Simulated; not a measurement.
# Ga_Al (site 1) in Al3GaN4 (Pm), charge +1, part 2 of 2

Wanted: the geometry of Ga_Al (site 1) at charge +1 in Al3GaN4 (Pm), and the states that it brings. We take a cell of 96 host atoms with 1 Al taken out and 1 Ga put in.

Plane-wave PAW DFT, PBEsol; relaxation and single points of a defect supercell at fixed charge in a uniform background.

So far: The starting structure; Geometry, PBEsol.

### 3. Single point

Level of this step: plane-wave PAW DFT, PBEsol; single point of a charged defect supercell on the structure relaxed with PBEsol.

Defect states can disperse in a cell of this size, so the energy is taken again at a 2×2×2 shifted mesh, on the relaxed structure. This run also reports how far each state near the gap is spread, and the spin density at the nuclei.

The sampling is now a 2×2×2 shifted mesh.

The input, qp1_M1.point/input.yaml:

```yaml
crystal:
  checkpoint: "../qp1_M1.relax.run"
  host: checkpoint
total_charge: 1
basis:
  ecutwfc: 420
  xc_grid: 2
hamiltonian:
  xc: pbesol
kpoints:
  mp_grid: { grid: [2, 2, 2], shift: [0.5, 0.5, 0.5] }
magnetization:
  spin_polarized: true
  initial_magnetization: 1
  spin_locking: { lock_magnetization: hard }
scf:
  occupations: { method: fermi_dirac, width: 0.01 }
  max_iter: 80
output:
  forces: true
  eigenvalues: true
  charged_corrections:
    epsilon: [4.99, 4.79, 4.8]
    static_epsilon: [9.98, 8.63, 8.67]
    defect_position: [0.50046, 0.5, 0.417403]
  eigenstates: { localisation: true }
  populations: true
  efg: {}
checkpoint:
  read: "../qp1_M1.relax.run"
  write: "../qp1_M1.point.run"
  compress: false
  write_wavefunctions: false
  write_every: 100000
```

Started as:

```console
$ dft run input.yaml --threads 4 --pin off --max-ram 7536MiB --backend cpu --events-out ev --progress --plain --runs-dir out
```

Numbers of over 12 decimals in the logs are rounded to 6 here.

The log of the run:

```text
[...]
crystal.checkpoint: the structure is that of <dir>, a `relax` run, at its step 7: its result, under pbesol at a charge of 1 e; 96 atoms read, 0 with a starting moment; crystal.structure_sha256 for this input is
[...]
Crystal: 96 atoms, lattice volume = 1026.364 Å³
Basis set: ecut = 420 eV, 20007 PW (Γ), exchange–correlation on 144×128×150 points (8 copies of the dense FFT grid, shifted against one another)
Bands: 353, of which v1, the nominal top of the filled ones, is band 257 counted from 1 (256 counted from 0)
Symmetry: 1 space group operations
[...]
k-points: 4 of 8 (time reversal used)
[...]
Stability of the state it starts from, as read at its close in the collinear treatment: not read negative (Ritz values of 1 − χ₀K, real part plus size of imaginary part, from 0.88 to 1.2, by its mixing steps under no symmetry); [...]
Starting moments: Σ|m| = 1 μB on 96 of 96 sites; this step starts from the density that it was given
[...]
iter 1 solved again at ethr=1.77e-6 eV; its pass at ethr=3.10e-3 eV (dr2=9.08e-3 eV) is discarded
SCF iter   1: F=—  HF=-85312.762232 eV  |F-HF|=—  |Δ(HF+E_count)|=         —  Δρ=1.56e-3 (↑5.52e-5 ↓1.56e-3)  dr2=8.84e-3  dr2_m=5.89e-3  M=1.000 μB ∫|m|=1.092 μB  β_m=0.30  ethr=1.77e-6  ⟨swp⟩=6.0  Hψ=18764  notcnv=0
[...]
spin=Collinear: Kerker preconditioning applied to the charge; magnetization (m = ρ↑ − ρ↓) channel mixes plain (no charge-response kernel on spin).
SCF iter   2: F=—  HF=-85312.762778 eV  |F-HF|=—  |Δ(HF+E_count)|=   5.47e-4  Δρ=1.15e-3 (↑5.94e-5 ↓1.15e-3)  dr2=4.94e-3  dr2_m=3.33e-3  M=1.000 μB ∫|m|=1.091 μB  β_m=0.65  ethr=1.72e-6  ⟨swp⟩=1.0  Hψ=2824  notcnv=0
[...]
SCF iter  10: F=-85312.763664 eV  HF=-85312.763664 eV  |F-HF|=6.61e-9  |Δ(HF+E_count)|=   5.76e-9  Δρ=2.01e-7 (↑1.94e-7 ↓2.01e-7)  dr2=7.99e-9  dr2_m=3.91e-11  M=1.000 μB ∫|m|=1.090 μB  ethr=7.70e-12  ⟨swp⟩=3.0  Hψ=6574  notcnv=0
SCF 1 converged in 10 iterations: F = -85312.763664 eV  dr2 = 7.99e-9
[...]
SCF converged after 10 iterations
[...]
Magnetization: 1.0000 μB (257.0000 up, 256.0000 down)
Absolute magnetization: 1.0936 μB (∫|ρ↑−ρ↓|, with the PAW one-centre terms)
[...]
Per-site moments (μB) at R_I (Å): [(0.000314706, 0.776329), (0.000220355, 0.781180), (8.39240937878745e-5, 0.782477), [... 93 left out ...]
Free energy (F): -85312.763664 eV
[...]
Internal energy: -85312.756321 eV  (E = F + TS)
E sigma→0 (E₀):  -85312.759993 eV
Entropy (-TS):   -0.007344 eV (-0.076 meV/atom)
Fermi energy:    7.597388 (↑ 9.772745, ↓ 7.592408) eV
[...]
--- Forces (eV/Å), atoms counted from 1 ---
  atom   1  Al     0.00276069    -0.04971964     0.01966621
  atom   2  Al    -0.00902264    -0.00985313     0.01912547
  [... 20 atoms left out ...]
  atom  23  N     -0.00283072     0.07179951    -0.03679403
  [... 1 atom left out ...]
  atom  25  Al     0.01127226    -0.05333136     0.02454951
  [... 40 atoms left out ...]
  atom  66  Ga     0.00220116     0.00039755     0.01477912
  [... 1 atom left out ...]
  atom  68  Ga     0.01203371    -0.06749715     0.03553952
  atom  69  N     -0.00591340     0.00830553    -0.00765580
  [... 3 atoms left out ...]
  atom  73  Al     0.00102863    -0.06310742     0.02135306
  [... 1 atom left out ...]
  atom  75  Al     0.00025804     0.00468803     0.00957502
  [... 2 atoms left out ...]
  atom  78  N      0.01156437     0.00389070    -0.01478643
  [... 5 atoms left out ...]
  atom  84  Ga     0.00756576    -0.05814643     0.03009693
  atom  85  N     -0.01079468     0.01318876    -0.01776388
  [... 11 atoms left out ...]
  max |Σ_I F_I| component: 1.06e-4 eV/Å
--- PAW observables at the nuclei: V_zz in 10²¹ V/m², potentials from the cell's mean, atoms counted from 1 ---
  [... 44 lines on atoms farther from the defect left out ...]
  atom  23  N  V_zz =    -1.821930   η = 0.1024   by run symmetry: allowed
            electrostatic potential = -516.291115 V   contact ρ = 1403.593184 e/Å³   contact ρ_s (e/Å³): all electrons +0.012969, valence +0.056491
  [... 2 lines on atoms farther from the defect left out ...]
  atom  25  Al V_zz =    +0.266722   η = 0.7994   by run symmetry: allowed
[...]
atom  66  Ga V_zz =    +0.618227   η = 0.2629   by run symmetry: allowed
[...]
atom  68  Ga V_zz =    -0.853495   η = 0.7971   by run symmetry: allowed
[...]
atom  69  N  V_zz =    -1.863333   η = 0.8502   by run symmetry: allowed
[...]
atom  73  Al V_zz =    +0.366518   η = 0.5514   by run symmetry: allowed
[...]
atom  75  Al V_zz =    +0.378242   η = 0.1948   by run symmetry: allowed
[...]
atom  78  N  V_zz =    +1.956873   η = 0.0479   by run symmetry: allowed
[...]
atom  84  Ga V_zz =    -0.875768   η = 0.5221   by run symmetry: allowed
[...]
atom  85  N  V_zz =    -1.893944   η = 0.8450   by run symmetry: allowed
[...]
F Makov-Payne    = n/a  (the rows are of the electrons' constant alone; dft place-levels tells what screens the charge)
[...]
--- Band table (eV; the first three rows and the last of 8) ---
[...]
[... further k-points left out ...]
--- Löwdin populations: 96 sites ---
  site symbol       q [e]    m [muB]
     0     Al      1.9080    -0.0022
     1     Al      1.9050    -0.0021
  [... 20 atoms left out ...]
    22      N      5.7786     0.0431
  [... 1 atom left out ...]
    24     Al      1.9038    -0.0025
  [... 40 atoms left out ...]
    65     Ga     12.2605    -0.0019
  [... 1 atom left out ...]
    67     Ga     12.2654    -0.0018
    68      N      5.8500     0.0272
  [... 3 atoms left out ...]
    72     Al      1.9027    -0.0026
  [... 1 atom left out ...]
    74     Al      1.9098    -0.0019
  [... 2 atoms left out ...]
    77      N      5.9236     0.0180
  [... 5 atoms left out ...]
    83     Ga     12.2656    -0.0018
    84      N      5.8498     0.0273
  [... 11 atoms left out ...]
  spilling = 0.005244 (of n_electrons = 513.000000)
```

Elapsed: 5.7 min, on 4 threads of Arm Neoverse V1, shared host; peak memory 4.7 GiB; 23 min of CPU time.

Under PBEsol at a 2×2×2 shifted mesh the largest force component on this structure is 0.07 eV/Å.

From eigenstates.tsv, first k-point; energies on the run's zero. The participation number counts the atoms that a state is spread over, of 96; bands count from 0.

| spin | band | energy (eV) | occupation | participation | largest share on | share |
| --- | --- | --- | --- | --- | --- | --- |
| down | 250 | 7.258 | 1.00 | 62.5 | N23 | 0.02 |
| down | 251 | 7.343 | 1.00 | 55.4 | N79 | 0.03 |
| down | 252 | 7.359 | 1.00 | 48.9 | N23 | 0.04 |
| down | 253 | 7.396 | 1.00 | 46.8 | N23 | 0.04 |
| down | 254 | 7.420 | 1.00 | 59.0 | N23 | 0.03 |
| down | 255 | 7.584 | 0.70 | 60.6 | N23 | 0.03 |
| down | 256 | 7.612 | 0.12 | 54.5 | N23 | 0.04 |
| down | 257 | 11.979 | 0.00 | 85.4 | N23 | 0.02 |
| down | 258 | 12.473 | 0.00 | 87.6 | Al18 | 0.02 |
| down | 259 | 12.743 | 0.00 | 86.9 | Ga66 | 0.02 |
| down | 260 | 12.899 | 0.00 | 91.6 | Ga66 | 0.02 |
| up | 251 | 7.314 | 1.00 | 51.3 | N79 | 0.04 |
| up | 252 | 7.327 | 1.00 | 60.1 | N23 | 0.03 |
| up | 253 | 7.357 | 1.00 | 47.8 | N23 | 0.04 |
| up | 254 | 7.397 | 1.00 | 59.6 | N23 | 0.03 |
| up | 255 | 7.556 | 1.00 | 60.4 | N23 | 0.03 |
| up | 256 | 7.576 | 1.00 | 56.3 | N23 | 0.03 |
| up | 257 | 11.963 | 0.00 | 85.3 | N23 | 0.02 |
| up | 258 | 12.469 | 0.00 | 87.6 | Al18 | 0.02 |
| up | 259 | 12.735 | 0.00 | 86.6 | Ga66 | 0.02 |
| up | 260 | 12.893 | 0.00 | 91.2 | Ga66 | 0.02 |
| up | 261 | 12.983 | 0.00 | 83.0 | N47 | 0.02 |

Valence electrons by atom (Löwdin), nearest atoms first, with the excess over far atoms of the same element, which can also hold differences between inequivalent host sites (the log counts sites from 0):

```csv
atom,distance from the centre (Å),electrons,excess
Ga66,0.01,12.261,-0.010
N85,1.94,5.850,-0.070
N69,1.94,5.850,-0.070
N78,1.95,5.924,0.003
N23,1.95,5.779,-0.142
Al73,3.10,1.903,-0.006
Ga68,3.10,12.265,-0.005
Ga84,3.11,12.266,-0.005
```

The atoms' spheres hold 0.81 of the 1 μB, none over 0.04 μB.

Contact couplings A = (2/3) μ0 ge μB gN μN ρs / (2S h), for each element's most abundant magnetic isotope:

```
atom  isotope  distance from the centre (Å)  contact spin density (e/Å³)  A (MHz)
Ga68     69Ga                          3.10                       -0.143    -22.8
Ga84     69Ga                          3.11                       -0.143    -22.7
Ga36     69Ga                          3.13                       -0.135    -21.6
Ga20     69Ga                          3.13                       -0.134    -21.4
Ga52     69Ga                          5.40                       -0.133    -21.1
 Ga4     69Ga                          5.41                       -0.125    -19.9
Ga66     69Ga                          0.01                       -0.122    -19.5
Ga60     69Ga                          6.97                       -0.122    -19.4
Ga76     69Ga                          5.38                       -0.122    -19.4
Ga92     69Ga                          5.39                       -0.121    -19.3
```

From the caveats of place-levels on the PBEsol run of this state at a 2×2×2 shifted mesh, each cut to its opening words:

- charge +1 (1 μB): it parts from the run at its places by a charge that spreads by about 4.1 Å along one vector (1.6 Å or more is wide), by its potential at epsilon [4.99, 4.79, [...]
- charge +1 (1 μB): a band-filling correction moves a carrier to the host's band edge, which changes its energy by -0.257 eV

### 4. Results

| Quantity | Value |
| --- | --- |
| charge | +1 |
| total moment | 1.00 μB, locked in the input |
| energy gained in the first finished relaxation of this state as set up | 2.55 eV, from the randomly displaced start |
| largest displacement from the ideal sites | 0.05 Å |
| neighbours of Ga66 | N 1.94, N 1.94, N 1.94, N 1.95, Al 3.11, Ga 3.11, Al 3.11, Ga 3.12, Al 3.12, Ga 3.12, Al 3.12, Ga 3.13, Al 3.14, Al 3.14 Å |
| move of Ga66 off its site | 0.01 Å |
| states at the filling edge | filled in part |

At charge +1 the cell relaxes by 2.55 eV from its start (a figure that depends in part on that start) in its first finished relaxation; after the last one (PBEsol) atoms stand up to 0.05 Å from the ideal sites. place-levels (PBEsol) holds charge +1 at 1 μB, and puts (+1/0) at 0.00 eV (with band filling) above the valence top, with a gap of 3.48 eV. The energy fell by 2.552 eV from the randomly displaced start; against the sites as typed, N23 ends farthest off, by 0.05 Å, once the mean shift is taken out. Against a neutral run at the same places, place-levels reads the difference in charge as wide (4.08 Å where it is widest against the cell, wide from 1.63 Å); the carrier so read can be that of either run. Under PBEsol at a 2×2×2 shifted mesh, some levels at the filling edge are filled in part, under a smearing of 0.01 eV. Under PBEsol at a 2×2×2 shifted mesh, the place-levels run that reads this state adds a band-filling term of -0.26 eV, which it does where it finds carriers beyond a band edge of the host. Under PBEsol the spin or a carrier reads as spread out; as far as it is, those hyperfine couplings shrink as the cell grows and aren't those of a centre alone. Keep in mind: PBEsol makes the gap too small and tends to spread out bound carriers.

[Logs are printed without paths, hosts, clocks, repeated set-up lines and the standing remarks that a program may print on its own settings, such as how far it seeks lower states.]

[Hosts, paths, dates, database ids (printed as entryN), source tags and the programs' standing remarks are cut or masked in the printed files.]

[A defect's name tells the site on which it was built; relaxed atoms can leave that site.]

[For some hosts the program warned that the k-mesh of the response run may be too coarse for force constants and the static dielectric constant; such warnings are not shown here.]
